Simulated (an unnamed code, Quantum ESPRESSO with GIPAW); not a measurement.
# Shieldings and field gradients in LiPF6

Aim: the magnetic shielding tensor of every site in LiPF6 and the field gradients at its nuclei.

Solid-state NMR of this phase has given these values. 7Li isotropic shift -3 ppm, in “Toward an Understanding of SEI Formation and Lithium Plating on Copper in Anode-Free Batteries” (2021; PMC8392351), quoting earlier work. Shifts are on the scales named with the reference lines below.

Program: Quantum ESPRESSO with GIPAW 8.0dev (patched build). Level of theory: DFT, PBEsol, plane-wave PAW (pslibrary 1.0.0 recipes), scalar-relativistic, GIPAW; a patched development version of the program. Results are calculated unless marked as measured.

This is a report of a sequence of runs, with most program output left out.

## 1. Set-up

The structure is trigonal, space group R-3 (No. 148). Conventional cell: a = 4.962 Å, b = 4.962 Å, c = 12.707 Å, α = 90.00°, β = 90.00°, γ = 120.00°. Nearest to P lie 6 F at 1.62 Å. F has 1 P at 1.62 Å and 1 Li at 2.05 Å nearest. Nearest to Li lie 6 F at 2.05 Å. Farther neighbours and most contacts between anions are not listed.

As a file:

```cif
data_structure
_symmetry_space_group_name_H-M 'R-3:H'
_symmetry_Int_Tables_number 148
_cell_length_a 4.9615
_cell_length_b 4.9615
_cell_length_c 12.7066
_cell_angle_alpha 90.000
_cell_angle_beta 90.000
_cell_angle_gamma 120.000
_cell_volume 270.89
loop_
_atom_site_label
_atom_site_type_symbol
_atom_site_symmetry_multiplicity
_atom_site_Wyckoff_symbol
_atom_site_fract_x
_atom_site_fract_y
_atom_site_fract_z
_atom_site_occupancy
P1 P 3 a 0.00000 0.00000 0.00000 1
F1 F 18 f 0.23377 0.29112 0.07368 1
Li1 Li 3 b 0.33333 0.66667 0.16667 1
```

The cell is a computed entry of the Materials Project.

This structure had its atoms and cell relaxed beforehand (DFT, PBEsol, plane-wave PAW, default files (PAW set soft_2), scalar-relativistic, the unnamed code), starting from the database entry, since shieldings follow bond lengths closely.

## 2. The SCF step

GIPAW is a response on top of the ground state, so the wavefunctions come first. Their errors pass straight into the induced current, hence the tight threshold. No empty states are asked for: the response is solved without them. The mesh has a spacing of 0.39 Å⁻¹ at most. The PAW files were made with ld1.x from the pslibrary 1.0.0 recipes, with GIPAW reconstruction switched on (the recipe of F slightly mended, as the packaged one fails to give a sound file).

scf.in

```
&control
  calculation = 'scf'
  prefix = 'x'
  outdir = './tmp/'
  pseudo_dir = './'
/
&system
  ibrav = 0
  nat = 8
  ntyp = 3
  ecutwfc = 55
  ecutrho = 330
  nbnd = 25
/
&electrons
  conv_thr = 1.0d-10
  mixing_beta = 0.7
  electron_maxstep = 100
/
ATOMIC_SPECIES
  P 30.974 P.pbesol-n-kjpaw_psl.1.0.0-gipaw.UPF
  F 18.998 F.pbesol-n-kjpaw_psl.1.0.0-gipaw.UPF
  Li 6.940 Li.pbesol-sl-kjpaw_psl.1.0.0-gipaw.UPF
CELL_PARAMETERS angstrom
  2.48077044 1.43227348 4.23553842
  -2.48077044 1.43227348 4.23553842
  0.00000000 -2.86454696 4.23553842
ATOMIC_POSITIONS crystal
  P 0.00000000 0.00000000 -0.00000000
  F 0.30745203 0.13103196 0.78256056
  F 0.78256056 0.30745203 0.13103196
  F 0.13103196 0.78256056 0.30745203
  F 0.21743944 0.69254797 0.86896804
  F 0.86896804 0.21743944 0.69254797
  F 0.69254797 0.86896804 0.21743944
  Li 0.50000000 0.50000000 0.50000000
K_POINTS automatic
  4 4 4 0 0 0
```

Command:

```
$ mpirun -np 4 pw.x -nk 4 -in scf.in > scf.out
```

Hardware: 4 MPI ranks of Arm Neoverse V1, shared host.

It converged in 12 cycles to an estimated accuracy of 6e-11 Ry, on 14 irreducible k-points.

## 3. Shieldings

The job finds the current that a weak uniform field induces (applied as a long wave, q_gipaw) and the field that this current makes at each nucleus. On atoms with p or d valence electrons much of the paramagnetic part arises close to the nucleus, where the PAW partial waves rebuild the true states. pawproj makes the reconstruction use the PAW data sets' own projectors.

nmr.in

```
&inputgipaw
  job = 'nmr'
  prefix = 'x'
  tmp_dir = './tmp/'
  restart_mode = 'from_scratch'
  verbosity = 'low'
  q_gipaw = 0.01
  spline_ps = .true.
  conv_threshold = 1.0d-14
  use_nmr_macroscopic_shape = .false.
  pawproj(1) = .true.
  pawproj(2) = .true.
  pawproj(3) = .true.
/
```

Command:

```
$ mpirun -np 4 gipaw.x -in nmr.in > nmr.out
```

The f-sum rule is met to 0.016 of 43.3 (0.04 %). Converged shieldings require that this miss be small, but a small miss does not prove them. gipaw.x warns that with these symmetry operations the susceptibility and the shape term are unreliable; the other terms are not touched.

From the symmetric part of each tensor, with principal values σ11 ≤ σ22 ≤ σ33: σ_iso is their mean, the span is σ33 − σ11 and the skew 3(σ_iso − σ22)/span. (gipaw.x prints an anisotropy in another convention.)

| site | atom no. | atoms in cell | σ_iso (ppm) | span (ppm) | skew |
| --- | --- | --- | --- | --- | --- |
| P | 1 | 1 | 389.2 | 0.0 | - |
| F | 2 | 6 | 209.8 | 201.0 | 0.99 |
| Li | 8 | 1 | 83.26 | 0.54 | 1.00 |

The macroscopic shape term is switched off. For a spherical sample the valence susceptibility of this run would add about 7 ppm to every site, a rough estimate, since the susceptibility converges slowly and lacks part of the PAW terms, above all in hexagonal and trigonal cells. Differences within the crystal don't depend on it, but shieldings of different compounds can't be compared to better than a few ppm without it.

An axis of order three or more runs through P and Li, so two principal values coincide and the skew is ±1. In this run the largest span is that of F (site symmetry 1), with principal values 142.5, 143.4 and 343.6 ppm. On F the most shielded direction lies along its short bond to P: a field along the bond can't mix the bonding orbital with those across it, so the paramagnetic term is smallest there.

How the isotropic values are made up (ppm). The core part is that of the free atom's core; bare is the current of the smooth valence states; the last two are what the PAW spheres add to the diamagnetic and the paramagnetic current:

```
site   core   bare  reconstruction, dia  reconstruction, para
   P  907.9  -35.9                 -1.9                -480.8
   F  305.8   76.2                 43.3                -215.5
  Li    0.0   13.2                 71.1                  -1.1
```

## 4. Quadrupolar couplings

7Li has a quadrupole moment, which couples to the field gradient and broadens the lines. The gradient is a property of the ground-state density and needs no response; it is taken from a second code that counts the whole PAW charge. C_Q = eQV_zz/h, with Q = -0.0401 barn for 7Li.

This step: DFT, PBEsol, plane-wave PAW, default files (PAW set soft_2), scalar-relativistic, field gradients (unnamed code), on the same atoms.

input.yaml

```yaml
crystal:
  lattice:
    - [2.480770435, 1.4322734784, 4.2355384191]
    - [-2.480770435, 1.4322734784, 4.2355384191]
    - [0.0, -2.8645469568, 4.2355384191]
  atoms:
    - { symbol: P, position: [0.0, 0.0, 0.0] }
    - { symbol: F, position: [0.3074520263, 0.1310319559, 0.7825605551] }
    - { symbol: F, position: [0.7825605551, 0.3074520263, 0.1310319559] }
    - { symbol: F, position: [0.1310319559, 0.7825605551, 0.3074520263] }
    - { symbol: F, position: [0.2174394449, 0.6925479737, 0.8689680441] }
    - { symbol: F, position: [0.8689680441, 0.2174394449, 0.6925479737] }
    - { symbol: F, position: [0.6925479737, 0.8689680441, 0.2174394449] }
    - { symbol: Li, position: [0.5, 0.5, 0.5] }
kpoints:
  mp_grid: { grid: [4, 4, 4] }
scf:
  occupations: { method: fixed }
hamiltonian:
  xc: pbesol
output:
  forces: false
  stress: false
  efg: { quadrupole_moments_barn: { Li: -0.0401 } }
```

Command:

```
$ dft run input.yaml --threads 4 --pin off --max-ram 8192MiB --backend cpu --events-out ev --progress --plain --runs-dir out
```

The job ended after 1.3 s (4 threads; peak memory 0.37 GiB; 2.9 s of CPU time).

gipaw.x (job efg) gives them too; on PAW files it lacks the augmentation charge of neighbouring atoms. V_zz in 10²¹ V/m²:

```csv
site,unnamed code,gipaw.x,"η_Q, first","η_Q, second"
P,-0.053,-0.044,0.00,0.00
F,19.745,20.292,0.04,0.04
Li,-0.014,-0.009,0.00,0.00
```

Among gradients over 0.05 the ratio is farthest from one on P, by 17 %; the first column is used below.

## 5. Sites, surroundings and shifts

A shielding is counted from the bare nucleus and a shift from a reference compound, with the opposite sign. Here the reference is a mean over several measured solids, with the slope held at one.

Reference lines, from the same functional and files: 7Li: δ = (87.59 − σ), zero at aqueous Li+, fitted to 7 measured values, from Li2CO3, Li2O, Li2S, Li2Si2O5, LiBr, LiCl and LiF, with a scatter of 0.95 ppm r.m.s. (this compound left out), with σ taken with the shape term of a sphere (6.8 ppm here). Kinds of site that fitted badly were split off after the misses were seen, so the scatter is that of the points kept.

Covalently bonded atoms count as neighbours within 1.18 times the sum of their radii. Otherwise a cation's neighbours lie within 1.2 times its shortest bond (1.3 for large cations, each anion's radius taken off where they differ), and an anion's are the cations that count it.

```csv
site,atom no.,atoms in cell,surroundings,bonds (Å),δ_iso (ppm),C_Q (MHz),η_Q
P,1,1,PF6,1.623,-,-,-
F,2,6,bound to PLi,1.62 to 2.05,-,-,-
Li,8,1,LiF6,2.047,-2.45,0.014,0.00
```

Simulated spectrum, 7Li fast MAS, 11.7 T (193.6 MHz), central transition to second order, lines broadened by 0.5 ppm; rigid lattice, with dipolar and J couplings and satellite transitions left out: a single narrow line at -2.45 ppm.

## 6. Other settings and structures

Each row names what was changed: another mesh tests the sampling of the zone.

Changes of σ_iso (ppm) against the run above (PBEsol, cutoffs 55 and 330 Ry, mesh 4×4×4). A run is marked as doubtful where the f-sum miss passes 0.015 electrons, or that much for each three atoms in larger cells (with Tl, Pb, Hg, Bi or Sn a third of that, or a mesh spacing over 0.26 Å⁻¹), or where the susceptibility is unphysically large.

| run | f-sum miss | P | F | Li |
| --- | --- | --- | --- | --- |
| mesh 4×4×4 | 0.016 | +0.0 | +0.0 | +0.00 |
| mesh 2×2×2 (marked) | 0.099 | -1.4 | -8.5 | -0.09 |

The largest move is -8.5 ppm, on F, from mesh 2×2×2.

## 7. What goes wrong with a poor setting

For contrast, the same job on a spoilt input.

scf.in, as its differences from that of step 2:

```diff
@@ -17,3 +17,3 @@
   mixing_beta = 0.7
-  electron_maxstep = 100
+  electron_maxstep = 5
 /
```

Command:

```
$ mpirun -np 4 pw.x -nk 4 -in scf.in > scf.out
```

Hardware: 4 MPI ranks.

The SCF did not converge, so no response was computed. The fault: too few SCF iterations. 

## 8. Against experiment

```
                 quantity  site  measured  calculated  difference
7Li isotropic shift (ppm)    Li        -3       -2.45       +0.55
```

## 9. Outcome

* 7Li shift: -2.45 ppm
* 7Li size of C_Q: 0.014 MHz
* 31P shielding without shape term: 389.2 ppm
* 19F shielding without shape term: 209.8 ppm

In words: 7Li has one site (LiF6), with isotropic shift -2.45 ppm and C_Q 0.01 MHz. Verdict on the shifts: 7Li good, missed by 0.55 ppm at most, within the scatter of its line. A finer mesh and a higher cutoff were not carried through on these files. Groups such as PF6 often reorient fast at room temperature, which averages anisotropies and couplings that this rigid-lattice calculation keeps whole. This build of gipaw.x prints that it is not audited and that its numbers are no references by themselves. It also reports spline_ps as false although the input sets it; why was not traced. The sphere term behind these shifts is unreliable in hexagonal and trigonal cells, by up to a few ppm.

[Logs are printed without paths, hosts, clocks, repeated set-up lines and the standing remarks that a program may print on its own settings, such as how far it seeks lower states.]

[Hosts, paths, dates, database ids (printed as entryN), source tags and the programs' standing remarks are cut or masked in the printed files.]

[Where no reference line passes its bar on scatter, no shift is given, so a measured shift of this compound may stand uncompared.]
